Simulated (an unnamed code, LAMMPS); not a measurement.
**Site preference of a vacancy of O in amorphous 30In2O3-70HfO2 (mol %) (83 atoms)**

At which site of amorphous 30In2O3-70HfO2 (mol %) (83 atoms) does a vacancy of O cost least, and what about the site decides it?

Calculated with the unnamed code; Kohn-Sham DFT, PBE, PAW (set soft_1), plane waves.

### Step 1. Set-up

The cell holds 83 atoms: 14 In, 16 Hf and 53 O. Its edges and angles: a = 10.476 Å, b = 10.476 Å, c = 10.476 Å, α = 90.0°, β = 90.0°, γ = 90.0°. 83 atoms (14 Sc, 16 Zr, 53 O) placed at random at 4.52 g/cm³, melted at 5000 K for 10 ps at fixed volume with the Morse and Coulomb pair potential with partial charges (Pedone, Malavasi, Menziani, Cormack and Segre, J. Phys. Chem. B 110, 11780 (2006)). Quenched from 5000 K to 300 K at 200 K/ps and fixed volume, held 10 ps at zero pressure, then minimised at fixed cell. Then Sc was replaced by In, Zr was replaced by Hf and the cell scaled by 1.022 (the potential has no terms for the new elements, so the cell is a start for a DFT relaxation).

Limits known from the start: The quench rate of 200 K/ps is many orders above laboratory rates, so the cell is likely richer in defects and strain than a real sample. The network of bonds at the start is that of the classical potential that made the cell, and needn't be the one that DFT or experiment would give. Only the Γ point is sampled, in a cell whose shortest periodic width is 10 Å. The levels lack spin–orbit coupling, which is large for the heavy elements here.

### Step 2. Single point at the start

The forces at the start show how far the geometry lies from a minimum of this functional.

File input.yaml:

```yaml
crystal:
  lattice:
    - [10.47608, 0.0, 0.0]
    - [0.0, 10.47608, 0.0]
    - [0.0, 0.0, 10.47608]
  atoms:
    - { symbol: In, position: [0.30088, 0.6778, 0.81473] }
    - { symbol: In, position: [0.40892, 0.33134, 0.71376] }
    - { symbol: In, position: [0.30117, 0.65859, 0.26603] }
    - { symbol: In, position: [0.77557, 0.71239, 0.84396] }
    - { symbol: In, position: [0.03595, 0.89026, 0.34596] }
    - { symbol: In, position: [0.94299, 0.22399, 0.90012] }
    - { symbol: In, position: [0.057, 0.19268, 0.18024] }
    - { symbol: In, position: [0.11103, 0.45426, 0.3799] }
    - { symbol: In, position: [0.271, 0.03974, 0.85691] }
    - { symbol: In, position: [0.99934, 0.90104, 0.03283] }
    - { symbol: In, position: [0.27319, 0.40493, 0.98275] }
    - { symbol: In, position: [0.51395, 0.56771, 0.52766] }
    - { symbol: In, position: [0.59257, 0.09198, 0.4428] }
    - { symbol: In, position: [0.65692, 0.73628, 0.32598] }
    - { symbol: Hf, position: [0.65199, 0.96952, 0.71105] }
    - { symbol: Hf, position: [0.75696, 0.40658, 0.76407] }
    - { symbol: Hf, position: [0.06221, 0.51882, 0.76049] }
    - { symbol: Hf, position: [0.56133, 0.18143, 0.98481] }
    - { symbol: Hf, position: [0.32066, 0.04178, 0.21184] }
    - { symbol: Hf, position: [0.49681, 0.82468, 0.01729] }
    - { symbol: Hf, position: [0.21612, 0.13966, 0.55262] }
    - { symbol: Hf, position: [0.35095, 0.84127, 0.51223] }
    - { symbol: Hf, position: [0.87459, 0.61633, 0.51372] }
    - { symbol: Hf, position: [0.56518, 0.50613, 0.04466] }
    - { symbol: Hf, position: [0.96583, 0.54287, 0.08021] }
    - { symbol: Hf, position: [0.0322, 0.89095, 0.68671] }
    - { symbol: Hf, position: [0.41232, 0.33551, 0.31551] }
    - { symbol: Hf, position: [0.78009, 0.03961, 0.21458] }
    - { symbol: Hf, position: [0.89981, 0.20737, 0.50829] }
    - { symbol: Hf, position: [0.75639, 0.40305, 0.2835] }
    - { symbol: O, position: [0.89553, 0.87216, 0.20189] }
    - { symbol: O, position: [0.6285, 0.00635, 0.07377] }
    - { symbol: O, position: [0.26224, 0.46754, 0.76456] }
    - { symbol: O, position: [0.59804, 0.69483, 0.13754] }
    - { symbol: O, position: [0.38817, 0.25371, 0.51404] }
    - { symbol: O, position: [0.74206, 0.2036, 0.33881] }
    - { symbol: O, position: [0.93018, 0.43178, 0.90092] }
    - { symbol: O, position: [0.92181, 0.72051, 0.97996] }
    - { symbol: O, position: [0.6729, 0.93416, 0.34581] }
    - { symbol: O, position: [0.66643, 0.54852, 0.87436] }
    - { symbol: O, position: [0.46104, 0.71673, 0.3881] }
    - { symbol: O, position: [0.57468, 0.45015, 0.36478] }
    - { symbol: O, position: [0.06922, 0.98912, 0.86711] }
    - { symbol: O, position: [0.10827, 0.58501, 0.22393] }
    - { symbol: O, position: [0.11996, 0.26812, 0.99828] }
    - { symbol: O, position: [0.9007, 0.11156, 0.06673] }
    - { symbol: O, position: [0.11113, 0.71703, 0.75078] }
    - { symbol: O, position: [0.60394, 0.31685, 0.13397] }
    - { symbol: O, position: [0.73181, 0.24509, 0.8872] }
    - { symbol: O, position: [0.58216, 0.41569, 0.65505] }
    - { symbol: O, position: [0.23408, 0.94549, 0.64745] }
    - { symbol: O, position: [0.38476, 0.45899, 0.14968] }
    - { symbol: O, position: [0.52645, 0.09616, 0.80398] }
    - { symbol: O, position: [0.13758, 0.55083, 0.96046] }
    - { symbol: O, position: [0.33625, 0.86042, 0.89678] }
    - { symbol: O, position: [0.28056, 0.01374, 0.4087] }
    - { symbol: O, position: [0.8638, 0.5807, 0.71275] }
    - { symbol: O, position: [0.39411, 0.6887, 0.63936] }
    - { symbol: O, position: [0.2446, 0.23508, 0.24458] }
    - { symbol: O, position: [0.37063, 0.84974, 0.17319] }
    - { symbol: O, position: [0.8363, 0.88474, 0.74702] }
    - { symbol: O, position: [0.81973, 0.60587, 0.32193] }
    - { symbol: O, position: [0.02509, 0.06513, 0.58735] }
    - { symbol: O, position: [0.95607, 0.80414, 0.51285] }
    - { symbol: O, position: [0.7687, 0.49412, 0.10329] }
    - { symbol: O, position: [0.46074, 0.34982, 0.91703] }
    - { symbol: O, position: [0.09344, 0.27658, 0.46769] }
    - { symbol: O, position: [0.4243, 0.63257, 0.96328] }
    - { symbol: O, position: [0.37482, 0.10119, 0.02595] }
    - { symbol: O, position: [0.73319, 0.10979, 0.58677] }
    - { symbol: O, position: [0.19741, 0.77871, 0.39342] }
    - { symbol: O, position: [0.26026, 0.19745, 0.73955] }
    - { symbol: O, position: [0.30626, 0.49069, 0.39537] }
    - { symbol: O, position: [0.95464, 0.08552, 0.33505] }
    - { symbol: O, position: [0.0551, 0.5342, 0.55369] }
    - { symbol: O, position: [0.95985, 0.36918, 0.22498] }
    - { symbol: O, position: [0.91768, 0.29046, 0.70193] }
    - { symbol: O, position: [0.68341, 0.67856, 0.52854] }
    - { symbol: O, position: [0.5108, 0.95453, 0.56634] }
    - { symbol: O, position: [0.6161, 0.83201, 0.85552] }
    - { symbol: O, position: [0.83359, 0.40548, 0.47822] }
    - { symbol: O, position: [0.13091, 0.99089, 0.16187] }
    - { symbol: O, position: [0.47951, 0.14215, 0.2885] }
kpoints:
  mp_grid: { grid: [1, 1, 1] }
hamiltonian:
  xc: pbe
  pseudopotentials: { kind: paw, paw: { folder: soft_1 } }
scf:
  occupations: { method: gaussian, width: 0.05 }
output:
  forces: true
```

On the command line:

```console
$ dft run input.yaml --threads 4 --pin off --max-ram 8192MiB --backend cpu --events-out ev --progress --plain --runs-dir out
```

Numbers of over 12 decimals in the logs are rounded to 6 here.

The program printed:

```text
[...]
Pseudopotentials: kind: paw
Pseudopotential: In, paw, valence charge 13, recommended cutoff 420 eV (normal), soft_1/In.paw
Pseudopotential: Hf, paw, valence charge 26, recommended cutoff 420 eV (normal), soft_1/Hf.paw
Pseudopotential: O, paw, valence charge 6, recommended cutoff 420 eV (normal), soft_1/O.paw
[... 5 lines on functional and potentials left out ...]
Crystal: 83 atoms, lattice volume = 1149.731 Å³
Basis set: ecut = 420 eV, 22575 PW (Γ), exchange–correlation on 144×144×144 points (8 copies of the dense FFT grid, shifted against one another)
Bands: 541, of which v1, the nominal top of the filled ones, is band 458 counted from 1 (457 counted from 0)
Symmetry: 1 space group operations
Space group: P1 (ITA 1), of the structure as read, at distance tolerance 1.0e-4 Å
k-points: 1
[... 7 lines on functional and potentials left out ...]
Initial density: superposition of atomic densities (chi_scale 0.1, normalization cell, long waves kept (reshape's long-wave potential 0.45 eV rms))
Initial wavefunctions: pseudopotential atomic-orbital guess
[...]
SCF iter   1: F=—  HF=-360104.988928 eV  |F-HF|=—  |Δ(HF+E_count)|=         —  Δρ=8.77e-2  dr2=1.32e2  ethr=3.10e-3  ⟨swp⟩=6.0  Hψ=1691  notcnv=0  defer=35
preconditioner: auto → Resta (q_TF=auto, 2.627 Å⁻¹)  ε∞=5.6  [insulator: Δε(μ)=1.111 eV  Ē_g=14.361 eV  σ=0.050 eV  W_gap=1.00  n_scr=364 (ndim 8)  ℏωp=30.7 eV  f_vac=0.035  D(μ)=0.00/eV (n_scr^D=0)  ε∞_Penn≈5.6]
SCF iter   2: F=—  HF=-360079.051832 eV  |F-HF|=—  |Δ(HF+E_count)|=    2.59e1  Δρ=4.15e-2  dr2=2.52e1  ethr=3.10e-3  ⟨swp⟩=3.0  Hψ=1094  notcnv=0  defer=76
SCF iter   3: F=—  HF=-360072.535766 eV  |F-HF|=—  |Δ(HF+E_count)|=    6.52e0  Δρ=2.44e-2  dr2=7.27e0  ethr=2.75e-3  ⟨swp⟩=2.0  Hψ=957  notcnv=0  defer=69
automatic band count: iteration 3 solves 531 bands in place of 541: the levels show a gap, and the empty bands left out lie too high to hold charge; the band table lists the bands solved (type scf.n_extra_bands for more)
SCF iter   4: F=—  HF=-360071.094876 eV  |F-HF|=—  |Δ(HF+E_count)|=    1.44e0  Δρ=8.34e-3  dr2=6.85e-1  ethr=7.93e-4  ⟨swp⟩=4.0  Hψ=929  notcnv=0  defer=69
SCF iter   5: F=—  HF=-360071.436242 eV  |F-HF|=—  |Δ(HF+E_count)|=   3.41e-1  Δρ=5.38e-3  dr2=3.21e-1  ethr=7.48e-5  ⟨swp⟩=2.0  Hψ=1069  notcnv=0  defer=69
[...]
SCF iter  14: F=—  HF=-360071.380038 eV  |F-HF|=—  |Δ(HF+E_count)|=   4.94e-8  Δρ=4.62e-6  dr2=2.78e-7  ethr=2.32e-10  ⟨swp⟩=2.0  Hψ=918  notcnv=0  defer=69
SCF iter  15: F=-360071.380038 eV  HF=-360071.380038 eV  |F-HF|=7.10e-9  |Δ(HF+E_count)|=   1.18e-7  Δρ=1.82e-6  dr2=4.90e-8  ethr=1.09e-11  ⟨swp⟩=5.0  Hψ=1830  notcnv=0
SCF 1 converged in 15 iterations: F = -360071.380038 eV  dr2 = 4.90e-8
[...]
SCF converged after 15 iterations
Free energy (F): -360071.380038 eV
Harris-Foulkes:  -360071.380038 eV  (|F-HF|=7.10e-9)
Internal energy: -360071.380038 eV  (E = F + TS)
E sigma→0 (E₀):  -360071.380038 eV
Fermi energy:    10.300758 eV
--- Per-component energies (eV) ---
[...]
Σ components = -360071.380038   (vs F -360071.380038, Δ=0.00e0)
--- Forces (eV/Å), atoms counted from 1 ---
  atom   1  In     0.33616274     0.18680268     0.09868948
  atom   2  In     0.49314257    -0.25194066    -0.49805857
  atom   3  In     0.13594563    -0.15599947    -0.73720683
  atom   4  In    -0.07757839     0.34153924     0.33489743
[...]
atom  83  O     -0.72227687     0.32281857    -0.16516816
  max |Σ_I F_I| component: 1.94e-5 eV/Å
```

Wall time 35 s (4 threads of Arm Neoverse V1, shared host); peak memory 1.8 GiB.

The r.m.s. force at the start is 0.53 eV/Å.

### Step 3. Relaxation

The atoms are relaxed in the fixed cell, aiming at the force tolerance of the input.

File input.yaml:

```yaml
crystal:
  lattice:
    - [10.47608, 0.0, 0.0]
    - [0.0, 10.47608, 0.0]
    - [0.0, 0.0, 10.47608]
  atoms:
    [... the 83 atom lines of step 2 ...]
kpoints:
  mp_grid: { grid: [1, 1, 1] }
hamiltonian:
  xc: pbe
  pseudopotentials: { kind: paw, paw: { folder: soft_1 } }
scf:
  occupations: { method: gaussian, width: 0.05 }
output:
  forces: true
relax:
  f_tol: 0.05
  max_steps: 120
```

The program printed:

```text
[...]
Crystal: 83 atoms, lattice volume = 1149.731 Å³
Basis set: ecut = 420 eV, 22575 PW (Γ), exchange–correlation on 144×144×144 points (8 copies of the dense FFT grid, shifted against one another)
Bands: 550, of which v1, the nominal top of the filled ones, is band 458 counted from 1 (457 counted from 0)
Symmetry: 1 space group operations
[...]
k-points: 1
[...]
SCF iter   1: F=—  HF=-360104.989957 eV  |F-HF|=—  |Δ(HF+E_count)|=         —  Δρ=8.77e-2  dr2=1.32e2  ethr=3.10e-3  ⟨swp⟩=6.0  Hψ=1723  notcnv=0  defer=44
[...]
SCF iter  10: F=—  HF=-360071.379993 eV  |F-HF|=—  |Δ(HF+E_count)|=   2.98e-4  Δρ=1.09e-4  dr2=1.37e-4  ethr=3.51e-8  ⟨swp⟩=2.0  Hψ=920  notcnv=0  defer=88
SCF iter  11: F=-360071.380029 eV  HF=-360071.380023 eV  |F-HF|=5.42e-6  |Δ(HF+E_count)|=   3.05e-5  Δρ=3.81e-5  dr2=1.83e-5  ethr=6.82e-9  ⟨swp⟩=3.0  Hψ=1952  notcnv=0
SCF 1 converged in 11 iterations: F = -360071.380029 eV  dr2 = 1.83e-5
[...]
relax step   1: F+E_penalty+E_count = -360071.38002864 eV  Δ(F+E_penalty+E_count) = +0.000e0 eV  max|allowed force component| = 1.962e0 eV/Å  Δτ_max = 0.0000 Å  (11 SCF iters, dr2 threshold 6.25e-5 eV, accepted)
[...]
relax step   2: F+E_penalty+E_count = -360073.28507365 eV  Δ(F+E_penalty+E_count) = -1.905e0 eV  max|allowed force component| = 7.846e-1 eV/Å  Δτ_max = 0.1986 Å  (8 SCF iters, dr2 threshold 1.00e-4 eV, accepted)
[...]
relax step   3: F+E_penalty+E_count = -360073.75471098 eV  Δ(F+E_penalty+E_count) = -4.696e-1 eV  max|allowed force component| = 3.711e-1 eV/Å  Δτ_max = 0.0724 Å  (7 SCF iters, dr2 threshold 3.85e-5 eV, accepted)
relax step   4: F+E_penalty+E_count = -360074.17121223 eV  Δ(F+E_penalty+E_count) = -4.165e-1 eV  max|allowed force component| = 2.606e-1 eV/Å  Δτ_max = 0.2000 Å  (8 SCF iters, dr2 threshold 2.20e-5 eV, accepted)
relax step   5: F+E_penalty+E_count = -360074.33785719 eV  Δ(F+E_penalty+E_count) = -1.666e-1 eV  max|allowed force component| = 1.755e-1 eV/Å  Δτ_max = 0.2000 Å  (8 SCF iters, dr2 threshold 1.52e-5 eV, accepted)
relax step   6: F+E_penalty+E_count = -360074.37287686 eV  Δ(F+E_penalty+E_count) = -3.502e-2 eV  max|allowed force component| = 2.941e-1 eV/Å  Δτ_max = 0.1854 Å  (8 SCF iters, dr2 threshold 1.40e-5 eV, accepted)
relax step   7: F+E_penalty+E_count = -360074.41133382 eV  Δ(F+E_penalty+E_count) = -3.846e-2 eV  max|allowed force component| = 2.182e-1 eV/Å  Δτ_max = 0.2000 Å  (7 SCF iters, dr2 threshold 3.92e-5 eV, accepted)
relax step   8: F+E_penalty+E_count = -360074.38264824 eV  Δ(F+E_penalty+E_count) = +2.869e-2 eV  max|allowed force component| = 2.325e-1 eV/Å  Δτ_max = 0.2000 Å  (8 SCF iters, dr2 threshold 2.62e-5 eV, rejected (line search))
[...]
relax step   9: F+E_penalty+E_count = -360074.45442190 eV  Δ(F+E_penalty+E_count) = -4.309e-2 eV  max|allowed force component| = 4.050e-2 eV/Å  Δτ_max = 0.0757 Å  (11 SCF iters, accepted)
SCF converged after 11 iterations
Free energy (F): -360074.454422 eV
[...]
Internal energy: -360074.454422 eV  (E = F + TS)
E sigma→0 (E₀):  -360074.454422 eV
Fermi energy:    10.110252 eV
[...]
Σ components = -360074.454422   (vs F -360074.454422, Δ=0.00e0)
--- Forces (eV/Å), atoms counted from 1 ---
  atom   1  In    -0.02472600     0.00889954     0.00909368
  atom   2  In    -0.01088803    -0.03017460    -0.00732063
  atom   3  In    -0.01577881     0.00365881    -0.01596822
  atom   4  In     0.00527105    -0.01018189     0.01233196
[...]
atom  83  O     -0.00792608    -0.00216433    -0.03719111
  max |Σ_I F_I| component: 1.38e-4 eV/Å
--- Relaxed structure (9 steps of the walk, 8 accepted, 0 SCFs on fresh bases) ---
  F+E_penalty+E_count = -360074.45442190 eV   max|allowed force component| = 4.050e-2 eV/Å
  atoms:
    - { symbol: In, position: [0.290524, 0.680526, 0.814052] }
    - { symbol: In, position: [0.406445, 0.316902, 0.711615] }
    - { symbol: In, position: [0.301691, 0.649756, 0.257543] }
    - { symbol: In, position: [0.775890, 0.719468, 0.847316] }
[...]
- { symbol: O, position: [0.483464, 0.150663, 0.284429] }
```

Elapsed: 3.3 min, on 4 threads; peak memory 1.9 GiB.

The relaxation converged after 9 steps, 3.07 eV below its start, with a largest force component of 0.041 eV/Å.

### Step 4. Single point at the relaxed geometry

The electronic structure is read at the final geometry, in a run of its own.

File input.yaml:

```yaml
crystal:
  lattice:
    - [10.47608, 0.0, 0.0]
    - [0.0, 10.47608, 0.0]
    - [0.0, 0.0, 10.47608]
  atoms:
    - { symbol: In, position: [0.29052, 0.68053, 0.81405] }
    - { symbol: In, position: [0.40644, 0.3169, 0.71161] }
    - { symbol: In, position: [0.30169, 0.64976, 0.25754] }
    - { symbol: In, position: [0.77589, 0.71947, 0.84732] }
    - { symbol: In, position: [0.04329, 0.88941, 0.34567] }
    - { symbol: In, position: [0.94173, 0.22666, 0.89869] }
    [... 71 atom lines left out ...]
    - { symbol: O, position: [0.68587, 0.67698, 0.53358] }
    - { symbol: O, position: [0.508, 0.94134, 0.57749] }
    - { symbol: O, position: [0.6167, 0.84622, 0.86349] }
    - { symbol: O, position: [0.84442, 0.40144, 0.47267] }
    - { symbol: O, position: [0.14436, 0.99067, 0.16166] }
    - { symbol: O, position: [0.48346, 0.15066, 0.28443] }
kpoints:
  mp_grid: { grid: [1, 1, 1] }
hamiltonian:
  xc: pbe
  pseudopotentials: { kind: paw, paw: { folder: soft_1 } }
scf:
  occupations: { method: gaussian, width: 0.05 }
output:
  forces: true
  stress: true
  populations: true
  dos:
    method: { smearing: { sigma: 0.1 } }
    de: 0.1
    projected: { site_lists: { Hf: [Hf], In: [In], O: [O] } }
  eigenvalues: true
  write_density: true
  write_potential: true
  volumetric_format: npy
  elf: true
```

The program printed:

```text
[...]
Crystal: 83 atoms, lattice volume = 1149.731 Å³
Basis set: ecut = 420 eV, 22575 PW (Γ), exchange–correlation on 144×144×144 points (8 copies of the dense FFT grid, shifted against one another)
Bands: 550, of which v1, the nominal top of the filled ones, is band 458 counted from 1 (457 counted from 0)
Symmetry: 1 space group operations
[...]
k-points: 1
[...]
SCF iter   1: F=—  HF=-360111.467643 eV  |F-HF|=—  |Δ(HF+E_count)|=         —  Δρ=8.86e-2  dr2=1.40e2  ethr=3.10e-3  ⟨swp⟩=6.0  Hψ=1804  notcnv=0  defer=43
[...]
SCF iter  15: F=-360074.454427 eV  HF=-360074.454427 eV  |F-HF|=9.20e-9  |Δ(HF+E_count)|=   1.68e-7  Δρ=2.45e-6  dr2=8.69e-8  ethr=1.09e-11  ⟨swp⟩=17.0  Hψ=4890  notcnv=0
SCF 1 converged in 15 iterations: F = -360074.454427 eV  dr2 = 8.69e-8
[...]
SCF converged after 15 iterations
Free energy (F): -360074.454427 eV
[...]
Internal energy: -360074.454427 eV  (E = F + TS)
E sigma→0 (E₀):  -360074.454427 eV
Fermi energy:    10.110215 eV
[...]
--- Forces (eV/Å), atoms counted from 1 ---
  atom   1  In    -0.02426937     0.00867254     0.00879383
  atom   2  In    -0.01030874    -0.02941694    -0.00610278
  atom   3  In    -0.01529181     0.00299564    -0.01585740
  atom   4  In     0.00512371    -0.01063127     0.01157300
  atom   5  In    -0.01493276    -0.00007848    -0.00468411
  atom   6  In     0.00650999     0.01379792     0.01353962
  atom   7  In     0.00456398     0.02531140    -0.00664783
  atom   8  In    -0.00649391    -0.01160805    -0.00628021
  atom   9  In     0.00207352     0.01495767    -0.03049377
  atom  10  In    -0.00695909     0.00482339    -0.01067075
  atom  11  In     0.00519676     0.00143738     0.00136614
  atom  12  In    -0.00090099    -0.00026261    -0.00835112
  atom  13  In     0.00859320     0.00234864     0.00477251
  atom  14  In     0.01862594     0.01091112    -0.00241644
[...]
atom  82  O      0.02521205    -0.00010581     0.00579063
  atom  83  O     -0.00752001    -0.00222904    -0.03684139
  max |Σ_I F_I| component: 4.25e-5 eV/Å
--- Stress (GPa, compression-positive) ---
       -5.254405       0.709988      -0.826209
        0.709988      -5.511128       0.385172
       -0.826210       0.385172      -2.823161
  P = ⅓ Tr σ = -4.5296 GPa (-45.296 kbar)
--- Band table (eV) ---
[...]
--- Löwdin populations: 83 sites ---
  site symbol       q [e]
     0     In     11.8502
     1     In     11.8690
     2     In     11.8573
[...]
82      O      6.6744
  spilling = 0.003021 (of n_electrons = 916.000000)
```

Wall time 54 s (4 threads); peak memory 1.9 GiB.

Numbers from this run:

```yaml
free_energy: -360074.4544 eV
free_energy_per_atom: -4338.2464 eV/atom
scf_cycles: 15
pressure: -4.53 GPa
r_m_s_force_component: 0.01304 eV/Å
longest_force: 0.05198 eV/Å
fermi_energy: 10.11 eV
spacing_of_highest_filled_and_lowest_empty_level: 1.84 eV
spilling_of_the_projection: 0.003021
```

[end of part 1 of 3]

[Logs are printed without paths, hosts, clocks, repeated set-up lines and the standing remarks that a program may print on its own settings, such as how far it seeks lower states.]

[Hosts, paths, dates, database ids (printed as entryN), source tags and the programs' standing remarks are cut or masked in the printed files.]
